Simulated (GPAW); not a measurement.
# S K-edge XANES of NaTiS2 (P-3m1), part 3 of 3

Aim: the near-edge shape at the S K edge of NaTiS2 (P-3m1), and what the core hole does to it.

GPAW 26.7.0; X-ray absorption from dipole matrix elements to empty bands, plane-wave PAW LDA.

So far. Step 5 (Spectrum with XCH, S atom 2): Main maxima below 24 eV (height): 0.6 eV (0.77), 2.0 eV (1.35), 4.1 eV (1.12), 8.4 eV (1.53), 12.6 eV (1.00) and 19.7 eV (0.97).  Step 5 (Spectrum with XCH, S atom 2): The total-energy difference is 2473.58 eV. One term is added: -16.82 eV, since the hole is spin-paired here and a spin-polarised one costs that much less in the free atom (computed apart). The photon energy is then 2456.76 eV.

## 7. Spectrum with XCH, S atom 2

A smaller cell brings the holes closer; here they are 3.6 Å apart.

Changed against the first core-hole run: supercell atoms from 16 to 8; the field's mesh follows (4×4×4 to 8×8×2).

Contents of xas.py:

```python
import numpy as np
from ase import Atoms
from ase.parallel import parprint, paropen
from gpaw import GPAW, PW, FermiDirac, Mixer, MixerDif, setup_paths
from gpaw.test import gen
setup_paths.insert(0, '.')
gen('S', name='fch1s', xcname='LDA', corehole=(1, 0, 1), write_xml=True)
from gpaw.mpi import world
world.barrier()

atoms = Atoms('Ti2S4Na2',
    cell=[[3.55738217, 0, 0],
     [-1.77869109, 3.08078333, 0],
     [0, 0, 13.44163425]],
    scaled_positions=[[0, 0, 0],
     [0, 0, 0.5],
     [0.33333333, 0.66666667, 0.10552877],
     [0.33333333, 0.66666667, 0.60552877],
     [0.66666667, 0.33333333, 0.39447123],
     [0.66666667, 0.33333333, 0.89447123],
     [0, 0, 0.25],
     [0, 0, 0.75]],
    pbc=True)
atoms.calc = calc = GPAW(legacy_gpaw=True, mode=PW(500), xc='LDA', setups={2: 'fch1s'},
    kpts={'size': (8, 8, 2), 'gamma': True}, occupations=FermiDirac(0.1),
    charge=-1, mixer=Mixer(0.1, 5, 50), maxiter=150,
    convergence={'density': 0.0001}, txt='scf.txt')
energy = atoms.get_potential_energy() + calc.get_reference_energy()
ef = calc.get_fermi_level()
out = dict(energy=energy, fermi=ef, forces=atoms.get_forces().tolist())
parprint(f'all-electron energy {energy:.4f} eV, Fermi level {ef:.4f} eV')
ev = np.array([[calc.get_eigenvalues(k, s) for k in range(len(calc.get_ibz_k_points()))] for s in range(calc.get_number_of_spins())])
out['homo'], out['lumo'], out['counts'] = ev[ev < ef].max(), ev[ev > ef].min(), sorted(set((ev < ef).sum((0, 2)).tolist()))
out['filled'] = (ev[:, 0] < ef).sum(1).tolist()

from ase.units import Ha
from gpaw.xas import dipole_matrix_elements
nb = int(calc.get_number_of_electrons() / 2) + 101
top, nb = nb, nb + 8 + nb // 12
nscf = calc.fixed_density(kpts={'size': (10, 10, 3), 'gamma': True}, nbands=nb,
    convergence={'bands': top, 'eigenstates': 1e-5}, maxiter=60, txt='nscf.txt')
cell = atoms.cell.array
ops = [cell.T @ U.T @ np.linalg.inv(cell.T) for U in nscf.wfs.kd.symmetry.op_scc]
E = np.arange(-6, 34, 0.1)
fwhm = np.interp(E, [4, 25], [0.9, 3.5])
Y, X, zero, highest = 0, 0, 1e9, 1e9
for spin in range(nscf.get_number_of_spins()):
    wfs = nscf.wfs
    A = dipole_matrix_elements(wfs.setups[2])
    eps = np.zeros((wfs.kd.nibzkpts, nb))
    d = np.zeros((3, A.shape[1], wfs.kd.nibzkpts, nb), complex)
    for kpt in wfs.kpt_u:
        if kpt.s == spin and 2 in kpt.P_ani:
            eps[kpt.k] = kpt.eps_n * Ha
            d[:, :, kpt.k] = (kpt.weight * wfs.nspins / 2) ** 0.5 * np.inner(A, kpt.P_ani[2])
    world.sum(eps)
    world.sum(d)
    T = np.einsum('amkn,bmkn->abkn', d, d.conj()).real
    T = sum(np.einsum('ai,ijkn,bj->abkn', R, T, R) for R in ops) / len(ops)
    empty = eps > ef
    zero, highest = min(zero, eps[empty].min()), min(highest, eps[:, top - 1].min())
    lines = [(eps, T, empty)] if spin == 0 else lines + [(eps, T, empty)]
for eps, T, empty in lines:
    f = np.einsum('aakn->akn', T).reshape(3, -1)
    x = eps.ravel() - zero
    w = np.interp(x, E, fwhm) / 2.35482
    g = np.exp(-0.5 * ((E[:, None] - x) / w) ** 2) / (w * (2 * np.pi) ** 0.5)
    Y = Y + (f * empty.ravel()) @ g.T
    X = X + (f * ~empty.ravel()) @ g.T
out.update(E=E.round(2).tolist(), xas=Y.tolist(), xes=X.tolist(), zero=zero, valid=highest - zero, nk=len(eps), nb=nb)
for i in range(0, len(E), 10):
    parprint(f'{E[i]:7.2f}', *(f'{v:10.3e}' for v in Y[:, i]))
import json
with paropen('out.json', 'w') as f:
    json.dump(out, f)
```

On the command line:

```sh
$ OMP_NUM_THREADS=1 mpirun -n 4 gpaw python xas.py
```

Numbers of over 12 decimals in the logs are rounded to 6 here.

Output:

```text
Input parameters:
  charge: -1
  convergence: {density: 0.0001}
  kpts: {gamma: True,
         size: (8, 8, 2)}
  maxiter: 150
  mixer: {backend: pulay,
          beta: 0.1,
          method: separate,
          nmaxold: 5,
          weight: 50}
  mode: {ecut: 500.0,
         name: pw}
  occupations: {fixmagmom: False,
                name: fermi-dirac,
                width: 0.1}
  setups: {2: fch1s}

Initialize ...

[...]
*p    :     0.277888
*d    :     0.000000
--------------------------------

Diagonalizing with gridspacing h=0.050

state   all-electron     PAW
-------------------------------
3s:      -1.141348    -1.142157
3p:      -0.722112    -0.722797
*d:                   -0.153507
*f:                   -0.016109
-------------------------------
all-electron energy -96017.6900 eV, Fermi level 6.2775 eV
[...]
32.00  3.735e-06  3.735e-06  2.672e-06
  33.00  3.555e-06  3.555e-06  3.017e-06
[key lines of the parts left out:]
Converged after 37 iterations.
Dipole moment: (0.054994, -0.031745, -0.839096) |e|*Ang
Free energy:    -59.160277
Fermi level: 6.27751
```

It took 7.1 min on 4 MPI ranks of Arm Neoverse V2, shared host; peak memory 0.88 GiB; 28 min of CPU time.

These settings depart from the first run's and aren't meant as converged.

Against the first run the r.m.s. difference is 21 %. Another feature, at 5.4 eV (1.52), becomes the highest below 16 eV; the one at 8.4 eV is gone.

| E (eV) | first run | this run |
| --- | --- | --- |
| -2.0 | 0.00 | 0.00 |
| -0.5 | 0.07 | 0.06 |
| 1.0 | 0.69 | 0.70 |
| 2.5 | 0.94 | 0.88 |
| 4.0 | 1.10 | 1.12 |
| 5.5 | 1.16 | 1.52 |
| 7.0 | 1.26 | 1.43 |
| 8.5 | 1.52 | 1.03 |
| 10.0 | 1.12 | 0.84 |
| 11.5 | 0.95 | 0.96 |
| 13.0 | 0.99 | 0.93 |
| 14.5 | 0.84 | 0.79 |
| 16.0 | 0.81 | 0.85 |
| 17.5 | 0.87 | 0.92 |
| 19.0 | 0.95 | 0.94 |
| 20.5 | 0.94 | 0.80 |
| 22.0 | 0.80 | 0.72 |
| 23.5 | 0.72 | 0.69 |
| 25.0 | 0.72 | 0.70 |
| 26.5 | 0.72 | 0.71 |
| 28.0 | 0.71 | 0.73 |
| 29.5 | 0.76 | 0.90 |
| 31.0 | 1.00 | 1.16 |

## 8. With and without the hole

Both curves are counted from their own zero, so only the shift of weight within the empty states shows.

| E (eV) | no hole | XCH |
| --- | --- | --- |
| -2.0 | 0.00 | 0.00 |
| -1.0 | 0.00 | 0.00 |
| 0.0 | 0.40 | 0.41 |
| 1.0 | 0.84 | 0.69 |
| 2.0 | 1.33 | 1.35 |
| 3.0 | 0.70 | 0.43 |
| 4.0 | 0.56 | 1.10 |
| 5.0 | 0.90 | 1.02 |
| 6.0 | 0.91 | 1.20 |
| 7.0 | 1.09 | 1.26 |
| 8.0 | 1.38 | 1.50 |
| 9.0 | 1.50 | 1.43 |
| 10.0 | 1.30 | 1.12 |
| 11.0 | 1.06 | 0.96 |
| 12.0 | 1.01 | 0.98 |
| 13.0 | 1.13 | 0.99 |
| 14.0 | 1.09 | 0.89 |
| 15.0 | 0.92 | 0.82 |
| 16.0 | 0.83 | 0.81 |
| 17.0 | 0.83 | 0.84 |
| 18.0 | 0.87 | 0.90 |
| 19.0 | 0.92 | 0.95 |
| 20.0 | 0.96 | 0.97 |
| 21.0 | 0.95 | 0.90 |
| 22.0 | 0.88 | 0.80 |
| 23.0 | 0.79 | 0.74 |
| 24.0 | 0.72 | 0.71 |
| 25.0 | 0.69 | 0.72 |
| 26.0 | 0.70 | 0.73 |
| 27.0 | 0.69 | 0.72 |
| 28.0 | 0.67 | 0.71 |
| 29.0 | 0.64 | 0.73 |
| 30.0 | 0.64 | 0.82 |
| 31.0 | 0.70 | 1.00 |
| 32.0 | 0.84 | 1.20 |

With each curve scaled to its own mean, the area from −2 to 6 eV with the hole is 5.6 against 5.2, and the centre of weight from −1 to 20 eV moves by -0.2 eV (first and strongest maxima below 20 eV: 0.7 eV (0.92), 2.4 eV (1.67), 8.9 eV (1.50) and 13.3 eV (1.14) without the hole, 0.6 eV (0.77), 2.0 eV (1.35), 4.1 eV (1.12) and 8.4 eV (1.53) with it); the shape changes all the same, by 18 % r.m.s.

## 9. Outcome

| Property | Result |
| --- | --- |
| absorber and edge | S K, atom 2 of the ground-state input (counted from 1) |
| surroundings | 3 Ti at 2.50 Å and 3 Na at 2.83 Å (distorted trigonal prismatic, site symmetry 3m) |
| highest intensity below 16 eV | 8.4 eV above the zero, height 1.53 |
| photon energy of the zero, with the added terms | 2456.8 eV (raw 2473.6 eV; LDA puts this hole about 9 eV below PBE, itself good to a few eV) |

What this shows: The S K edge of atom 2, with 3 Ti at 2.50 Å and 3 Na at 2.83 Å (distorted trigonal prismatic, site symmetry 3m), has its highest intensity of the first 16 eV at 8.4 eV above the zero, near 2465 eV in photon energy (LDA puts this hole about 9 eV below PBE, itself good to a few eV), 1.5 times the mean level of the first 20 eV (Gaussian full width 0.9 eV up to 4 eV, rising linearly to 3.5 eV at 25 eV). With each curve scaled to its own mean, the area from −2 to 6 eV with the hole is 5.6 against 5.2, and the centre of weight from −1 to 20 eV moves by -0.2 eV (first and strongest maxima below 20 eV: 0.7 eV (0.92), 2.4 eV (1.67), 8.9 eV (1.50) and 13.3 eV (1.14) without the hole, 0.6 eV (0.77), 2.0 eV (1.35), 4.1 eV (1.12) and 8.4 eV (1.53) with it); the shape changes all the same, by 18 % r.m.s. A cell with holes 3.6 Å apart changes the curve by 21 % r.m.s. (20 % after the best shift). At the S K edge of atom 2 polarisation matters most near 3.9 eV, where the curves differ by 1.6 on this scale. 1 further run of this session is left out of this account as redundant. The primitive cell holds an odd number of electrons, so a spin-paired run has to come out metallic; that is right for a metal, but some such compounds are magnetic or distorted insulators. The structure is a computed Materials Project entry and may be a hypothetical form.

[Banner, clock and machine lines of the logs are left out without a mark of their own.]

[Logs are printed without paths, hosts, clocks, repeated set-up lines and the standing remarks that a program may print on its own settings, such as how far it seeks lower states.]

[Hosts, paths, dates, database ids (printed as entryN), source tags and the programs' standing remarks are cut or masked in the printed files.]

[Lists of maxima count a maximum above −3 eV only where it reaches 4 % of the highest in the window and stands out from its surroundings by 2 % of it (1.5 % where it reaches 55 %); shoulders and weaker maxima are passed over, and of the rest the first, up to two pre-edge ones and the few strongest are named.]
